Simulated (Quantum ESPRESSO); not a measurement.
# O K edges of 7 compounds: what sets the onset?

Does the rising O K edge follow the band gap or the bond length? All spectra come from one set-up (Quantum ESPRESSO XSpectra, PBE (with +U on some cations), full core hole (charged cell), supercells with 5.5 to 6.9 Å between holes, Lorentzian half width 0.4 eV up to 4 eV, rising linearly to 1.75 eV at 25 eV (folded afterwards from narrower runs), without spin-orbit coupling).

### Step 1. The compounds, by rising edge

| crystal | nearest neighbours | gap on the mesh (eV) | own zero (eV) | rising edge (eV) | area from −2 to 6 eV about the zero | first maximum above the zero (eV) |
| --- | --- | --- | --- | --- | --- | --- |
| TiO2 (Rutile, P4_2/mnm) | 2 Ti at 1.95 Å and 1 Ti at 1.98 Å | 1.90 | 528.8 | 528.9 | 7.1 | 0.9 |
| KTaO3 (Pm-3m) | 2 Ta at 1.99 Å | 2.28 | 529.1 | 530.1 | 5.3 | 2.3 |
| CaO (Lime, Fm-3m) | 6 Ca at 2.41 Å | 3.66 | 529.8 | 530.8 | 9.2 | 3.1 |
| HfO2 (Fm-3m) | 4 Hf at 2.21 Å | 3.97 | 531.0 | 531.0 | 9.0 | 0.5 |
| NiO (Fm-3m) | 6 Ni at 2.09 Å | 3.16 | 530.2 | 531.2 | 7.5 | 1.5 |
| Ga2O3 (C2/m) | 2 Ga at 1.83 Å and 1 Ga at 1.94 Å | 2.43 | 529.9 | 531.9 | 7.7 | 3.7 |
| Li2O (Fm-3m) | 8 Li at 2.00 Å | 5.00 | 531.3 | 532.0 | 7.0 | 1.9 |

The rising edge is where the scaled intensity first reaches 0.6 (total-energy differences plus the lowest empty eigenvalue of the charged cell, less 8.9 eV, the free-atom term for the hole's spin). Curves have a mean of 1 over their first 20 eV.

The spectra, energy from 528.8 eV:

| E (eV) | TiO2 | KTaO3 | CaO | HfO2 | NiO | Ga2O3 | Li2O |
| --- | --- | --- | --- | --- | --- | --- | --- |
| -2.0 | 0.09 | 0.06 | 0.06 | 0.04 | 0.05 | 0.05 | 0.04 |
| -0.5 | 0.25 | 0.11 | 0.09 | 0.07 | 0.07 | 0.07 | 0.06 |
| 1.0 | 1.49 | 0.47 | 0.20 | 0.14 | 0.15 | 0.12 | 0.09 |
| 2.5 | 0.71 | 1.59 | 1.05 | 1.09 | 0.95 | 0.37 | 0.24 |
| 4.0 | 1.92 | 0.55 | 2.40 | 0.53 | 0.72 | 1.58 | 1.47 |
| 5.5 | 0.45 | 0.88 | 1.56 | 2.14 | 1.45 | 2.01 | 1.49 |
| 7.0 | 0.33 | 1.80 | 1.64 | 1.88 | 2.03 | 1.81 | 0.58 |
| 8.5 | 0.69 | 2.08 | 0.91 | 0.98 | 1.84 | 1.48 | 1.90 |
| 10.0 | 1.21 | 1.22 | 0.84 | 0.88 | 2.07 | 1.40 | 2.63 |
| 11.5 | 1.26 | 0.99 | 1.02 | 0.98 | 1.02 | 1.23 | 1.13 |
| 13.0 | 1.53 | 1.09 | 0.71 | 0.70 | 0.52 | 0.72 | 0.46 |
| 14.5 | 1.31 | 0.80 | 0.74 | 0.95 | 0.65 | 0.62 | 0.43 |
| 16.0 | 1.11 | 0.51 | 0.60 | 0.83 | 0.64 | 0.56 | 0.50 |
| 17.5 | 0.72 | 0.51 | 0.56 | 0.76 | 0.47 | 0.58 | 0.47 |
| 19.0 | 0.54 | 0.69 | 0.64 | 0.73 | 0.38 | 0.52 | 0.68 |
| 20.5 | 0.57 | 0.86 | 0.79 | 0.67 | 0.34 | 0.49 | 0.82 |
| 22.0 | 0.64 | 0.73 | 1.15 | 0.71 | 0.35 | 0.49 | 0.81 |
| 23.5 | 0.72 | 0.52 | 1.41 | 0.82 | 0.41 | 0.53 | 0.96 |
| 25.0 | 0.68 | 0.43 | 1.32 | 0.76 | 0.49 | 0.57 | 0.66 |
| 26.5 | 0.64 | 0.47 | 0.81 | 0.58 | 0.57 | 0.65 | 0.47 |
| 28.0 | 0.58 | 0.63 | 0.57 | 0.49 | 0.81 | 0.79 | 0.44 |
| 29.5 | 0.59 | 0.73 | 0.55 | 0.47 | 1.17 | 0.96 | 0.46 |
| 31.0 | 0.66 | 0.81 | 0.66 | 0.51 | 1.22 | 1.03 | 0.49 |

### Step 2. Reading

The rising edge spans 3.2 eV, from TiO2 (Rutile, P4_2/mnm) to Li2O (Fm-3m). Its correlation with the gap is moderate (r = +0.66, slope +0.66 eV per eV), and that with the nearest distance weak (r = -0.01). The zeros themselves follow the gap with a slope of +0.78 (r = +0.92). The curves also reach 0.6 at different heights above their zeros (0.0 to 2.0 eV), depending on how much absorber p character the lowest empty bands hold. Predicting each rising edge from a line through the other rows misses by 0.8 eV on average, against 0.9 eV for the others' mean, so the gap is little or no better a guide than the mean. Farthest from the straight line in the gap is Ga2O3 (C2/m) (+1.6 eV). With 7 compounds this is a sample, not a law.

The spins start antiferromagnetically in a simple order, which needn't be the measured one; gap and edge can depend on it. Lifetime broadening is put in by hand, and intensities beyond about 20 eV depend on it. Some cells keep the holes under 6.5 Å apart, so shapes are probably not fully converged. Ga2O3 (C2/m) has several inequivalent sites of the absorber; only the listed one is shown, while a measurement adds them all. The structures are entries of the Crystallography Open Database, used as given.

Wall times in the study that this comes from, which may hold more runs than are used here, on shared hosts:

| program | run | level | formula | atoms | k-mesh | cutoff | core hole | hardware | runs | wall time |
| --- | --- | --- | --- | --- | --- | --- | --- | --- | --- | --- |
| Quantum ESPRESSO's pw.x | SCF | PBE | Ga2O3; Li2O; KTaO3 | 3 to 30 | 3×3×3 to 10×10×10 | 50 Ry | various | 4 MPI ranks of Arm Neoverse V1 | 12 | 5.3 s to 8.4 min each |
| Quantum ESPRESSO's ld1.x | pseudopotential | PBE | Ga2O3; Li2O; KTaO3 | 18 to 30 | – | – | FCH | 1 thread of Arm Neoverse V1 | 3 | 0.66 to 0.69 s each |
| Quantum ESPRESSO's xspectra.x | absorption spectrum | PBE | Ga2O3; Li2O; KTaO3 | 18 to 30 | 4×4×3 to 5×4×5 | 50 Ry | FCH | 4 MPI ranks of Arm Neoverse V1 | 3 | 3 to 11 min each |
| Quantum ESPRESSO's pw.x | SCF | PBE+U, spin-polarised | NiO | 4 to 16 | 4×4×4 to 10×10×10 | 50 Ry | various | 8 MPI ranks of Arm Neoverse N1 | 3 | 3.1 to 7.4 min each |
| Quantum ESPRESSO's ld1.x | pseudopotential | PBE+U | NiO | 16 | – | – | FCH; HCH | 1 thread of Arm Neoverse N1 | 2 | 0.73 to 0.76 s each |
| Quantum ESPRESSO's xspectra.x | absorption spectrum | PBE+U | NiO | 16 | 6×6×6 | 50 Ry | FCH | 8 MPI ranks of Arm Neoverse N1 | 1 | 10 min |
| Quantum ESPRESSO's pw.x | SCF | PBE | TiO2; CaO | 2 to 12 | 4×4×3 to 10×10×10 | 50 Ry to 52 Ry | various | 8 MPI ranks of Arm Neoverse V2 | 6 | 5.6 s to 1.8 min each |
| Quantum ESPRESSO's ld1.x | pseudopotential | PBE | TiO2 | 12 | – | – | FCH | 1 thread of Arm Neoverse V2 | 1 | 0.63 s |
| Quantum ESPRESSO's xspectra.x | absorption spectrum | PBE | TiO2; CaO | 12 | 5×5×4 to 5×5×5 | 50 Ry to 52 Ry | FCH | 8 MPI ranks of Arm Neoverse V2 | 2 | 93 s to 2 min each |
| Quantum ESPRESSO's pw.x | SCF | PBE | HfO2 | 3 to 18 | 3×4×4 to 9×9×9 | 50 Ry | various | 4 MPI ranks of Arm Neoverse V2 | 4 | 6.2 s to 3.3 min each |
| Quantum ESPRESSO's xspectra.x | absorption spectrum | PBE | HfO2 | 18 | 4×5×5 | 50 Ry | FCH | 4 MPI ranks of Arm Neoverse V2 | 1 | 5.4 min |

Each time is that of one step. Some steps read the files of earlier runs, which need not all be listed here.

[Hosts, paths, dates, database ids (printed as entryN), source tags and the programs' standing remarks are cut or masked in the printed files.]

[This study's Quantum ESPRESSO runs used version 7.5.]
